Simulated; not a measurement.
# MgF2 (P4_2/mnm): Si_F, q = −2

Wanted: the geometry of Si_F at charge −2 in MgF2 (P4_2/mnm), and the states that it brings. We take a cell of 72 host atoms with 1 F taken out and 1 Si put in.

Main program and level: unnamed code; plane-wave PAW DFT, PBEsol; relaxation and single points of a defect supercell at fixed charge in a uniform background.

### 1. Starting point

The cell holds 72 atoms: 24 Mg, 47 F and 1 Si. Its edges and angles: a = 9.279 Å, b = 9.279 Å, c = 9.191 Å, α = 90.0°, β = 90.0°, γ = 90.0°. It derives from MgF2 (space group P4_2/mnm). Nearest the centre at fractional (0.402, 0.598, 0.500): Si28 at 0.00 Å, Mg25 at 1.99 Å, Mg62 at 2.00 Å, Mg68 at 2.00 Å, F48 at 2.58 Å, F29 at 2.82 Å, F15 at 2.82 Å, F35 at 2.82 Å. The cell carries charge −2.

Known beforehand: the electronic dielectric constant, (2.03, 2.03, 2.06), and the static one, (5.73, 5.73, 4.84), from a response run on this crystal (DFPT, PBEsol) at that run's own cell.

The cell's shortest repeat is 9.2 Å.

Spin is on, and the cell's moment is fixed at 1 μB.

### 2. Relaxation, PBEsol

Random displacements of about 0.05 Å break the site symmetry at the start, so that the relaxation can reach a distorted minimum if there is one. Forces are taken at one point at (¼, ¼, ¼). The cell holds 2 electrons more than the neutral one, with a uniform background that keeps it neutral on the whole. The electron count is odd, so at least one spin is unpaired; this run locks the moment at 1 μB.

File qm2_M1.relax/input.yaml:

```yaml
crystal:
  lattice:
    - [9.27873723, 0.0, 0.0]
    - [0.0, 9.27873723, 0.0]
    - [0.0, 0.0, 9.19092355]
  atoms:
    - { symbol: Mg, position: [0.25, 0.25, 0.16666667] }
    - { symbol: Mg, position: [0.0, 0.0, 0.0] }
    - { symbol: F, position: [0.34826869, 0.34826869, 0.0] }
    - { symbol: F, position: [0.40173131, 0.09826869, 0.16666667] }
    - { symbol: F, position: [0.15173131, 0.15173131, 0.0] }
    - { symbol: F, position: [0.09826869, 0.40173131, 0.16666667] }
    - { symbol: Mg, position: [0.25, 0.25, 0.5] }
    - { symbol: Mg, position: [0.0, 0.0, 0.33333333] }
    - { symbol: F, position: [0.34826869, 0.34826869, 0.33333333] }
    - { symbol: F, position: [0.40173131, 0.09826869, 0.5] }
    - { symbol: F, position: [0.15173131, 0.15173131, 0.33333333] }
    - { symbol: F, position: [0.09826869, 0.40173131, 0.5] }
    - { symbol: Mg, position: [0.25, 0.25, 0.83333333] }
    - { symbol: Mg, position: [0.0, 0.0, 0.66666667] }
    - { symbol: F, position: [0.34826869, 0.34826869, 0.66666667] }
    - { symbol: F, position: [0.40173131, 0.09826869, 0.83333333] }
    - { symbol: F, position: [0.15173131, 0.15173131, 0.66666667] }
    - { symbol: F, position: [0.09826869, 0.40173131, 0.83333333] }
    - { symbol: Mg, position: [0.25, 0.75, 0.16666667] }
    - { symbol: Mg, position: [0.0, 0.5, 0.0] }
    - { symbol: F, position: [0.34826869, 0.84826869, 0.0] }
    - { symbol: F, position: [0.40173131, 0.59826869, 0.16666667] }
    - { symbol: F, position: [0.15173131, 0.65173131, 0.0] }
    - { symbol: F, position: [0.09826869, 0.90173131, 0.16666667] }
    - { symbol: Mg, position: [0.25, 0.75, 0.5] }
    - { symbol: Mg, position: [0.0, 0.5, 0.33333333] }
    - { symbol: F, position: [0.34826869, 0.84826869, 0.33333333] }
    - { symbol: Si, position: [0.40173131, 0.59826869, 0.5] }
    - { symbol: F, position: [0.15173131, 0.65173131, 0.33333333] }
    - { symbol: F, position: [0.09826869, 0.90173131, 0.5] }
    - { symbol: Mg, position: [0.25, 0.75, 0.83333333] }
    - { symbol: Mg, position: [0.0, 0.5, 0.66666667] }
    - { symbol: F, position: [0.34826869, 0.84826869, 0.66666667] }
    - { symbol: F, position: [0.40173131, 0.59826869, 0.83333333] }
    - { symbol: F, position: [0.15173131, 0.65173131, 0.66666667] }
    - { symbol: F, position: [0.09826869, 0.90173131, 0.83333333] }
    - { symbol: Mg, position: [0.75, 0.25, 0.16666667] }
    - { symbol: Mg, position: [0.5, 0.0, 0.0] }
    - { symbol: F, position: [0.84826869, 0.34826869, 0.0] }
    - { symbol: F, position: [0.90173131, 0.09826869, 0.16666667] }
    - { symbol: F, position: [0.65173131, 0.15173131, 0.0] }
    - { symbol: F, position: [0.59826869, 0.40173131, 0.16666667] }
    - { symbol: Mg, position: [0.75, 0.25, 0.5] }
    - { symbol: Mg, position: [0.5, 0.0, 0.33333333] }
    - { symbol: F, position: [0.84826869, 0.34826869, 0.33333333] }
    - { symbol: F, position: [0.90173131, 0.09826869, 0.5] }
    - { symbol: F, position: [0.65173131, 0.15173131, 0.33333333] }
    - { symbol: F, position: [0.59826869, 0.40173131, 0.5] }
    - { symbol: Mg, position: [0.75, 0.25, 0.83333333] }
    - { symbol: Mg, position: [0.5, 0.0, 0.66666667] }
    - { symbol: F, position: [0.84826869, 0.34826869, 0.66666667] }
    - { symbol: F, position: [0.90173131, 0.09826869, 0.83333333] }
    - { symbol: F, position: [0.65173131, 0.15173131, 0.66666667] }
    - { symbol: F, position: [0.59826869, 0.40173131, 0.83333333] }
    - { symbol: Mg, position: [0.75, 0.75, 0.16666667] }
    - { symbol: Mg, position: [0.5, 0.5, 0.0] }
    - { symbol: F, position: [0.84826869, 0.84826869, 0.0] }
    - { symbol: F, position: [0.90173131, 0.59826869, 0.16666667] }
    - { symbol: F, position: [0.65173131, 0.65173131, 0.0] }
    - { symbol: F, position: [0.59826869, 0.90173131, 0.16666667] }
    - { symbol: Mg, position: [0.75, 0.75, 0.5] }
    - { symbol: Mg, position: [0.5, 0.5, 0.33333333] }
    - { symbol: F, position: [0.84826869, 0.84826869, 0.33333333] }
    - { symbol: F, position: [0.90173131, 0.59826869, 0.5] }
    - { symbol: F, position: [0.65173131, 0.65173131, 0.33333333] }
    - { symbol: F, position: [0.59826869, 0.90173131, 0.5] }
    - { symbol: Mg, position: [0.75, 0.75, 0.83333333] }
    - { symbol: Mg, position: [0.5, 0.5, 0.66666667] }
    - { symbol: F, position: [0.84826869, 0.84826869, 0.66666667] }
    - { symbol: F, position: [0.90173131, 0.59826869, 0.83333333] }
    - { symbol: F, position: [0.65173131, 0.65173131, 0.66666667] }
    - { symbol: F, position: [0.59826869, 0.90173131, 0.83333333] }
  host:
    repeats: [2, 2, 3]
    atoms:
      - { symbol: Mg, position: [0.5, 0.5, 0.5] }
      - { symbol: Mg, position: [0.0, 0.0, 0.0] }
      - { symbol: F, position: [0.69653738, 0.69653738, 0.0] }
      - { symbol: F, position: [0.80346262, 0.19653738, 0.5] }
      - { symbol: F, position: [0.30346262, 0.30346262, 0.0] }
      - { symbol: F, position: [0.19653738, 0.80346262, 0.5] }
total_charge: -2
basis:
  ecutwfc: 420
  xc_grid: 2
hamiltonian:
  xc: pbesol
  pseudopotentials: { kind: paw, paw: { folder: soft_1 }, xc_functional: pbe }
kpoints:
  mp_grid: { grid: [1, 1, 1], shift: [0.25, 0.25, 0.25] }
magnetization:
  spin_polarized: true
  initial_magnetization: 1
  spin_locking: { lock_magnetization: hard }
scf:
  occupations: { method: fixed }
  max_iter: 100
output:
  forces: true
  charged_corrections:
    epsilon: [2.03, 2.03, 2.06]
    static_epsilon: [5.73, 5.73, 4.84]
    defect_position: [0.401731, 0.598269, 0.5]
relax:
  f_tol: 0.02
  max_steps: 80
  random_displacement: { amplitude: 0.05, seed: 7574 }
checkpoint:
  write: "../qm2_M1.relax.run"
  compress: false
  write_wavefunctions: true
  write_every: 100000
```

Started as:

```sh
$ dft run input.yaml --threads 4 --pin off --max-ram 15073MiB --backend cpu --events-out ev --progress --plain --runs-dir out
```

Numbers of over 12 decimals in the logs are rounded to 6 here.

The log of the run:

```text
[... repeated set-up lines and file paths are left out, and long positions are rounded to six places ...]
Engine: dft, x86_64-unknown-linux-gnu
Pseudopotentials: kind: paw
Pseudopotential: Mg, paw, valence charge 10, recommended cutoff 420 eV (normal), soft_1/Mg.paw
Pseudopotential: F, paw, valence charge 7, recommended cutoff 420 eV (normal), soft_1/F.paw
Pseudopotential: Si, paw, valence charge 4, recommended cutoff 420 eV (normal), soft_1/Si.paw
Functional definition: PBEsol
  exchange = pbesol_x
  correlation = pbesol_c
Crystal: 72 atoms, lattice volume = 791.292 Å³
Basis set: ecut = 420 eV, 15483 PW (Γ), exchange–correlation on 128×128×128 points (8 copies of the dense FFT grid, shifted against one another)
Bands: 360, of which v1, the nominal top of the filled ones, is band 288 counted from 1 (287 counted from 0)
Symmetry: 1 space group operations
k-points: 1
Non-local potential: Mg, projectors of the file, l = 0: 3, l = 1: 2, l = 2: 1
Non-local potential: F, projectors of the file, l = 0: 2, l = 1: 2, l = 2: 1
Non-local potential: Si, projectors of the file, l = 0: 2, l = 1: 2, l = 2: 1
PAW form: soft (Blöchl's): semilocal exchange-correlation on the pseudo side does not see the compensation charge
PAW frozen core: Mg, regenerated for the run's functional, and the local potential with it (the file was generated under x = pbe(κ = 0.804, μ = 0.219515), c = pbe(β = 0.066725))
PAW frozen core: F, regenerated for the run's functional, and the local potential with it (the file was generated under x = pbe(κ = 0.804, μ = 0.219515), c = pbe(β = 0.066725))
PAW frozen core: Si, regenerated for the run's functional, and the local potential with it (the file was generated under x = pbe(κ = 0.804, μ = 0.219515), c = pbe(β = 0.066725))
PAW one-centre angular grid: Mg, 110 points (default); XC on 64 Gauss nodes
PAW one-centre angular grid: F, 110 points (default); XC on 64 Gauss nodes
PAW one-centre angular grid: Si, 110 points (default); XC on 64 Gauss nodes
Initial density: superposition of atomic densities (chi_scale 0.1, normalization cell, long waves kept (reshape's long-wave potential 0.69 eV rms))
Starting moments: Σ|m| = 1 μB on 72 of 72 sites
Initial wavefunctions: pseudopotential atomic-orbital guess
Functional: x = pbesol(κ = 0.804, μ = 0.123457), c = pbesol(β = 0.046)
SCF iter   1: F=—  HF=-84267.025284 eV  |F-HF|=—  |Δ(HF+E_count)|=         —  Δρ=6.78e-2 (↑6.45e-2 ↓6.78e-2)  dr2=1.63e2  dr2_m=2.37e-1  M=1.000 μB ∫|m|=1.052 μB  β_m=0.30  ethr=3.10e-3  ⟨swp⟩=6.0  Hψ=2172  notcnv=0  defer=136
preconditioner: auto → Resta (q_TF=auto, 2.587 Å⁻¹)  ε∞=3.1  [insulator: Δε(μ)=0.205 eV  Ē_g=17.735 eV  n_scr=250 (ndim 8)  ℏωp=25.8 eV  f_vac=0.002  ε∞_Penn≈3.1]
spin=Collinear: Resta preconditioning applied to the charge; magnetization (m = ρ↑ − ρ↓) channel mixes plain (no charge-response kernel on spin).
SCF iter   2: F=—  HF=-84234.609310 eV  |F-HF|=—  |Δ(HF+E_count)|=    3.24e1  Δρ=3.44e-2 (↑3.42e-2 ↓3.44e-2)  dr2=4.74e1  dr2_m=1.55e-1  M=1.000 μB ∫|m|=1.095 μB  β_m=0.44  ethr=3.10e-3  ⟨swp⟩=3.0  Hψ=1307  notcnv=0  defer=140
SCF iter   3: F=—  HF=-84221.767402 eV  |F-HF|=—  |Δ(HF+E_count)|=    1.28e1  Δρ=1.35e-2 (↑1.31e-2 ↓1.35e-2)  dr2=9.05e0  dr2_m=9.49e-3  M=1.000 μB ∫|m|=1.057 μB  β_m=0.55  ethr=3.10e-3  ⟨swp⟩=3.0  Hψ=1308  notcnv=0  defer=140
SCF iter   4: F=—  HF=-84220.513696 eV  |F-HF|=—  |Δ(HF+E_count)|=    1.25e0  Δρ=9.55e-3 (↑8.62e-3 ↓9.55e-3)  dr2=9.80e0  dr2_m=5.77e-2  M=1.000 μB ∫|m|=1.404 μB  β_m=0.52  ethr=1.57e-3  ⟨swp⟩=2.5  Hψ=1163  notcnv=0  defer=139
SCF iter   5: F=—  HF=-84219.746369 eV  |F-HF|=—  |Δ(HF+E_count)|=   7.67e-1  Δρ=4.25e-3 (↑3.89e-3 ↓4.25e-3)  dr2=9.20e-1  dr2_m=3.49e-3  M=1.000 μB ∫|m|=1.072 μB  β_m=0.52  ethr=1.57e-3  ⟨swp⟩=2.0  Hψ=777  notcnv=0  defer=140
SCF iter   6: F=—  HF=-84219.615770 eV  |F-HF|=—  |Δ(HF+E_count)|=   1.31e-1  Δρ=2.08e-3 (↑1.52e-3 ↓2.08e-3)  dr2=1.32e-1  dr2_m=4.39e-3  M=1.000 μB ∫|m|=1.119 μB  β_m=0.61  ethr=1.60e-4  ⟨swp⟩=2.0  Hψ=772  notcnv=0  defer=141
SCF iter   7: F=—  HF=-84219.609789 eV  |F-HF|=—  |Δ(HF+E_count)|=   5.98e-3  Δρ=9.17e-4 (↑5.70e-4 ↓9.17e-4)  dr2=1.66e-2  dr2_m=1.58e-3  M=1.000 μB ∫|m|=1.145 μB  β_m=0.78  ethr=2.29e-5  ⟨swp⟩=3.5  Hψ=989  notcnv=0  defer=141
SCF iter   8: F=—  HF=-84219.615634 eV  |F-HF|=—  |Δ(HF+E_count)|=   5.84e-3  Δρ=3.89e-4 (↑2.62e-4 ↓3.89e-4)  dr2=2.60e-3  dr2_m=2.31e-4  M=1.000 μB ∫|m|=1.173 μB  β_m=0.77  ethr=2.88e-6  ⟨swp⟩=3.0  Hψ=946  notcnv=0  defer=141
SCF iter   9: F=—  HF=-84219.617956 eV  |F-HF|=—  |Δ(HF+E_count)|=   2.32e-3  Δρ=1.60e-4 (↑1.11e-4 ↓1.60e-4)  dr2=7.63e-4  dr2_m=3.46e-5  M=1.000 μB ∫|m|=1.184 μB  β_m=0.75  ethr=4.52e-7  ⟨swp⟩=2.5  Hψ=1044  notcnv=0  defer=141
SCF iter  10: F=—  HF=-84219.617925 eV  |F-HF|=—  |Δ(HF+E_count)|=   3.08e-5  Δρ=5.26e-5 (↑3.94e-5 ↓5.26e-5)  dr2=7.82e-5  dr2_m=1.71e-6  M=1.000 μB ∫|m|=1.187 μB  β_m=0.79  ethr=1.33e-7  ⟨swp⟩=2.5  Hψ=943  notcnv=0  defer=141
SCF iter  11: F=—  HF=-84219.617919 eV  |F-HF|=—  |Δ(HF+E_count)|=   5.87e-6  Δρ=1.97e-5 (↑1.97e-5 ↓1.91e-5)  dr2=3.73e-5  dr2_m=3.15e-7  M=1.000 μB ∫|m|=1.187 μB  β_m=0.75  ethr=1.36e-8  ⟨swp⟩=2.0  Hψ=930  notcnv=0  defer=141
SCF iter  12: F=—  HF=-84219.617916 eV  |F-HF|=—  |Δ(HF+E_count)|=   2.66e-6  Δρ=1.26e-5 (↑5.30e-6 ↓1.26e-5)  dr2=1.44e-6  dr2_m=3.75e-7  M=1.000 μB ∫|m|=1.186 μB  β_m=0.88  ethr=1.74e-9  ⟨swp⟩=2.0  Hψ=1824  notcnv=0
SCF iter  13: F=-84219.617917 eV  HF=-84219.617917 eV  |F-HF|=7.22e-8  |Δ(HF+E_count)|=   9.01e-7  Δρ=5.12e-6 (↑4.61e-6 ↓5.12e-6)  dr2=3.14e-7  dr2_m=5.72e-8  M=1.000 μB ∫|m|=1.185 μB  ethr=2.51e-10  ⟨swp⟩=3.5  Hψ=1701  notcnv=0
SCF 1 converged in 13 iterations: F = -84219.617917 eV  dr2 = 3.14e-7
  greatest PAW one-centre occupation: 1.000 electrons in one spin orbital (limit 2), on the Mg atom at site 24 (counted from 0), in its partial waves of l = 1
relax step   1: F+E_penalty+E_count = -84219.61791718 eV  Δ(F+E_penalty+E_count) = +0.000e0 eV  max|allowed force component| = 4.706e0 eV/Å  Δτ_max = 0.0000 Å  (13 SCF iters, dr2 threshold 1.00e-5 eV, accepted)
[... the SCF cycles and remarks between the steps are left out from here to the last step ...]
relax step   2: F+E_penalty+E_count = -84223.29656669 eV  Δ(F+E_penalty+E_count) = -3.679e0 eV  max|allowed force component| = 1.839e0 eV/Å  Δτ_max = 0.1991 Å  (7 SCF iters, dr2 threshold 1.00e-4 eV, accepted)
relax step   3: F+E_penalty+E_count = -84225.53604996 eV  Δ(F+E_penalty+E_count) = -2.239e0 eV  max|allowed force component| = 5.612e-1 eV/Å  Δτ_max = 0.1964 Å  (7 SCF iters, dr2 threshold 1.00e-4 eV, accepted)
[...]
relax step   8: F+E_penalty+E_count = -84226.43088661 eV  Δ(F+E_penalty+E_count) = -1.276e-1 eV  max|allowed force component| = 3.825e-1 eV/Å  Δτ_max = 0.2000 Å  (8 SCF iters, dr2 threshold 5.50e-5 eV, accepted)
relax step   9: F+E_penalty+E_count = -84226.64486613 eV  Δ(F+E_penalty+E_count) = -2.140e-1 eV  max|allowed force component| = 2.925e-1 eV/Å  Δτ_max = 0.1955 Å  (7 SCF iters, dr2 threshold 1.00e-4 eV, accepted)
relax step  10: F+E_penalty+E_count = -84226.89107232 eV  Δ(F+E_penalty+E_count) = -2.462e-1 eV  max|allowed force component| = 2.783e-1 eV/Å  Δτ_max = 0.1994 Å  (7 SCF iters, dr2 threshold 5.01e-5 eV, accepted)
relax step  11: F+E_penalty+E_count = -84227.02618650 eV  Δ(F+E_penalty+E_count) = -1.351e-1 eV  max|allowed force component| = 2.702e-1 eV/Å  Δτ_max = 0.1949 Å  (7 SCF iters, dr2 threshold 4.53e-5 eV, accepted)
relax step  12: F+E_penalty+E_count = -84227.06430977 eV  Δ(F+E_penalty+E_count) = -3.812e-2 eV  max|allowed force component| = 6.024e-1 eV/Å  Δτ_max = 0.2000 Å  (7 SCF iters, dr2 threshold 6.61e-5 eV, accepted)
relax step  13: F+E_penalty+E_count = -84227.10461585 eV  Δ(F+E_penalty+E_count) = -4.031e-2 eV  max|allowed force component| = 2.675e-1 eV/Å  Δτ_max = 0.2000 Å  (5 SCF iters, dr2 threshold 1.00e-4 eV, accepted)
relax step  14: F+E_penalty+E_count = -84227.13853073 eV  Δ(F+E_penalty+E_count) = -3.391e-2 eV  max|allowed force component| = 1.209e-1 eV/Å  Δτ_max = 0.0695 Å  (6 SCF iters, dr2 threshold 1.41e-5 eV, accepted)
relax step  15: F+E_penalty+E_count = -84227.14922486 eV  Δ(F+E_penalty+E_count) = -1.069e-2 eV  max|allowed force component| = 8.298e-2 eV/Å  Δτ_max = 0.0310 Å  (6 SCF iters, dr2 threshold 2.88e-6 eV, accepted)
relax step  16: F+E_penalty+E_count = -84227.15087476 eV  Δ(F+E_penalty+E_count) = -1.650e-3 eV  max|allowed force component| = 1.389e-2 eV/Å  Δτ_max = 0.0149 Å  (6 SCF iters, dr2 threshold 1.41e-6 eV, accepted)
iter 1 solved again at ethr=1.25e-11 eV; its pass at ethr=3.10e-3 eV (dr2=7.19e-8 eV) is discarded
SCF iter   1: F=—  HF=-84227.150875 eV  |F-HF|=—  |Δ(HF+E_count)|=         —  Δρ=2.00e-6 (↑1.85e-6 ↓2.00e-6)  dr2=7.13e-8  dr2_m=2.22e-9  M=1.000 μB ∫|m|=1.090 μB  β_m=0.30  ethr=1.25e-11  ⟨swp⟩=1.0  Hψ=1748  notcnv=0  defer=136
iter 2 did not close the SCF: its close was put off for a magnetic moment that had not settled (scf_convergence_deferred on its scf_iter line)
SCF iter   2: F=-84227.150875 eV  HF=-84227.150875 eV  |F-HF|=2.53e-9  |Δ(HF+E_count)|=   4.45e-9  Δρ=1.11e-6 (↑9.11e-7 ↓1.11e-6)  dr2=2.44e-8  dr2_m=1.48e-9  M=1.000 μB ∫|m|=1.090 μB  β_m=0.46  ethr=1.24e-11  ⟨swp⟩=3.0  Hψ=1595  notcnv=0
SCF iter   3: F=-84227.150875 eV  HF=-84227.150875 eV  |F-HF|=1.96e-9  |Δ(HF+E_count)|=   6.85e-9  Δρ=5.20e-7 (↑3.65e-7 ↓5.20e-7)  dr2=6.26e-9  dr2_m=4.92e-10  M=1.000 μB ∫|m|=1.090 μB  ethr=4.25e-12  ⟨swp⟩=2.0  Hψ=1623  notcnv=0
SCF 17 converged in 3 iterations: F = -84227.150875 eV  dr2 = 6.26e-9
relax step  17: F+E_penalty+E_count = -84227.15087479 eV  Δ(F+E_penalty+E_count) = -3.123e-8 eV  max|allowed force component| = 1.389e-2 eV/Å  Δτ_max = 0.0000 Å  (3 SCF iters, accepted)
NSCF: frozen V_eff on 1 k-points
the band table was solved once a step of the walk had ended and its energy, with any forces and stress, was formed, with the checks that follow a solve (2946 applications of the Hamiltonian). They found nothing against the state; [...]
SCF converged after 3 iterations
Magnetization: 1.0000 μB (288.0000 up, 287.0000 down)
Absolute magnetization: 1.0899 μB (∫|ρ↑−ρ↓|, with the PAW one-centre terms)
Spin contamination: 0.0045 ħ² per cell (⟨S²⟩ above its minimum at these occupations)
Per-site moments (μB) at R_I (Å): [(7.620463124455991e-5, 0.787231), (1.7098308452952136e-5, 0.802663), (0.000358721, 0.820774), [... 69 left out ...]
Free energy (F): -84227.150875 eV
Harris-Foulkes:  -84227.150875 eV  (|F-HF|=1.96e-9)
Internal energy: -84227.150875 eV  (E = F + TS)
E sigma→0 (E₀):  -84227.150875 eV
Fermi energy:    7.572273 (↑ 7.411866, ↓ 7.572273) eV
--- Per-component energies (eV) ---
  E_band       = -9751.087861
  E_kinetic    = 11121.849977
  E_local      = -66381.571516  (includes V_loc(G=0)·N_el)
  E_nonlocal   = 8831.790143
  E_hartree    = 23327.806629
  E_xc         = -4306.917816
  E_vxc        = -5539.325324  (∫ρ·V_xc dr)
  E_paw        = -16775.055327  (= ΣΔE_a)
  E_vpaw       = -4439.473415  (= ΣTr[D̂ρ^β])
  E_aug_tail   = 0.029011  (compensation charges beyond the density's cutoff)
  E_ewald      = -40048.521038
  E_core_change = 3.439062  (= ΣΔE_core)
  E_smearing   = -0.000000  (= −TS)
  E_closure    = -0.000000  (closes the sum)
  E_deformation_potential = -26.071995  (in the stress; not in F)
  Σ components = -84227.150875   (vs F -84227.150875, Δ=0.00e0)
--- Forces (eV/Å), atoms counted from 1 ---
  atom   1  Mg     0.00279467     0.00099599     0.00251154
  atom   2  Mg     0.00643680     0.00181678     0.00037497
  [... 12 atoms left out ...]
  atom  15  F      0.00508929    -0.00072511     0.00473420
  [... 9 atoms left out ...]
  atom  25  Mg     0.00521740     0.00452878    -0.00533065
  [... 2 atoms left out ...]
  atom  28  Si     0.00064288     0.01388876     0.00664869
  atom  29  F     -0.00507917    -0.00054080     0.00147182
  [... 3 atoms left out ...]
  atom  33  F     -0.00186327    -0.00348778     0.00095243
  [... 1 atom left out ...]
  atom  35  F     -0.00176172    -0.00044093     0.00151846
  [... 12 atoms left out ...]
  atom  48  F      0.00551796    -0.00196787     0.00015730
  [... 13 atoms left out ...]
  atom  62  Mg    -0.00633132    -0.00631331    -0.00094794
  [... 5 atoms left out ...]
  atom  68  Mg    -0.00567166    -0.00863113    -0.00250125
  [... 2 atoms left out ...]
  atom  71  F      0.00091754     0.00091077     0.00202625
  [... 1 atom left out ...]
  max |Σ_I F_I| component: 1.95e-5 eV/Å
--- Charged-cell corrections in eV (Makov–Payne, q = -2.000 e, ε = [5.730, 5.730, 4.840]) ---
  F (periodic)     = -84227.150875  (uncorrected; the corrections below are reported, never added to it)
  E_corr1          = +1.627891  (monopole, q²α_M/2ε̄L, of the cell on which ε is isotropic)
  F Makov-Payne    = -84225.522984  (F + E_corr1; no measured alignment; for a localised charge, not one spread in a band: unchecked)
  no potential alignment in this run, which stands beside a crystal: run the host's input off dft write-host-input, and read the two finished runs by dft place-levels (neither reads a slab, a wire or a sheet, whose cell leaves a vacuum)
--- Band table (eV) ---
  k-point 0 ↑: bands = ["-68.4390", "-68.4364", "-68.3477", "-68.3430", [... 352 left out ...] "17.9019", "17.9610", "18.0253", "18.0494"]
  k-point 0 ↓: bands = ["-68.4389", "-68.4364", "-68.3477", "-68.3430", [... 352 left out ...] "17.9176", "17.9765", "18.0505", "18.0808"]
--- Relaxed structure (17 steps of the walk, 17 accepted, 0 SCFs on fresh bases) ---
  F+E_penalty+E_count = -84227.15087479 eV   max|allowed force component| = 1.389e-2 eV/Å
  atoms:
    - { symbol: Mg, position: [0.255323, 0.245356, 0.163452] }
    - { symbol: Mg, position: [-0.001839, 0.006804, -0.000559] }
    [... 12 atoms left out ...]
    - { symbol: F, position: [0.393794, 0.303170, 0.693856] }
    [... 9 atoms left out ...]
    - { symbol: Mg, position: [0.240777, 0.776453, 0.500063] }
    [... 2 atoms left out ...]
    - { symbol: Si, position: [0.285872, 0.522128, 0.498095] }
    - { symbol: F, position: [0.108047, 0.696092, 0.305838] }
    [... 3 atoms left out ...]
    - { symbol: F, position: [0.349086, 0.857417, 0.670790] }
    [... 1 atom left out ...]
    - { symbol: F, position: [0.108162, 0.695965, 0.692869] }
    [... 12 atoms left out ...]
    - { symbol: F, position: [0.628350, 0.406327, 0.499523] }
    [... 13 atoms left out ...]
    - { symbol: Mg, position: [0.507894, 0.484940, 0.333843] }
    [... 5 atoms left out ...]
    - { symbol: Mg, position: [0.507288, 0.486065, 0.664475] }
    [... 2 atoms left out ...]
    - { symbol: F, position: [0.650046, 0.653387, 0.667130] }
    [... 1 atom left out ...]
```

It took 8.6 min on 4 threads of Intel Xeon Platinum 8259CL at 2.50GHz (Skylake/Cascade Lake), shared host; peak memory 3.2 GiB; 30 min of CPU time.

[end of part 1 of 2]

[Logs are printed without paths, hosts, clocks, repeated set-up lines and the standing remarks that a program may print on its own settings, such as how far it seeks lower states.]

[Hosts, paths, dates, database ids (printed as entryN), source tags and the programs' standing remarks are cut or masked in the printed files.]

[A defect's name tells the site on which it was built; relaxed atoms can leave that site.]

[For some hosts the program warned that the k-mesh of the response run may be too coarse for force constants and the static dielectric constant; such warnings are not shown here.]
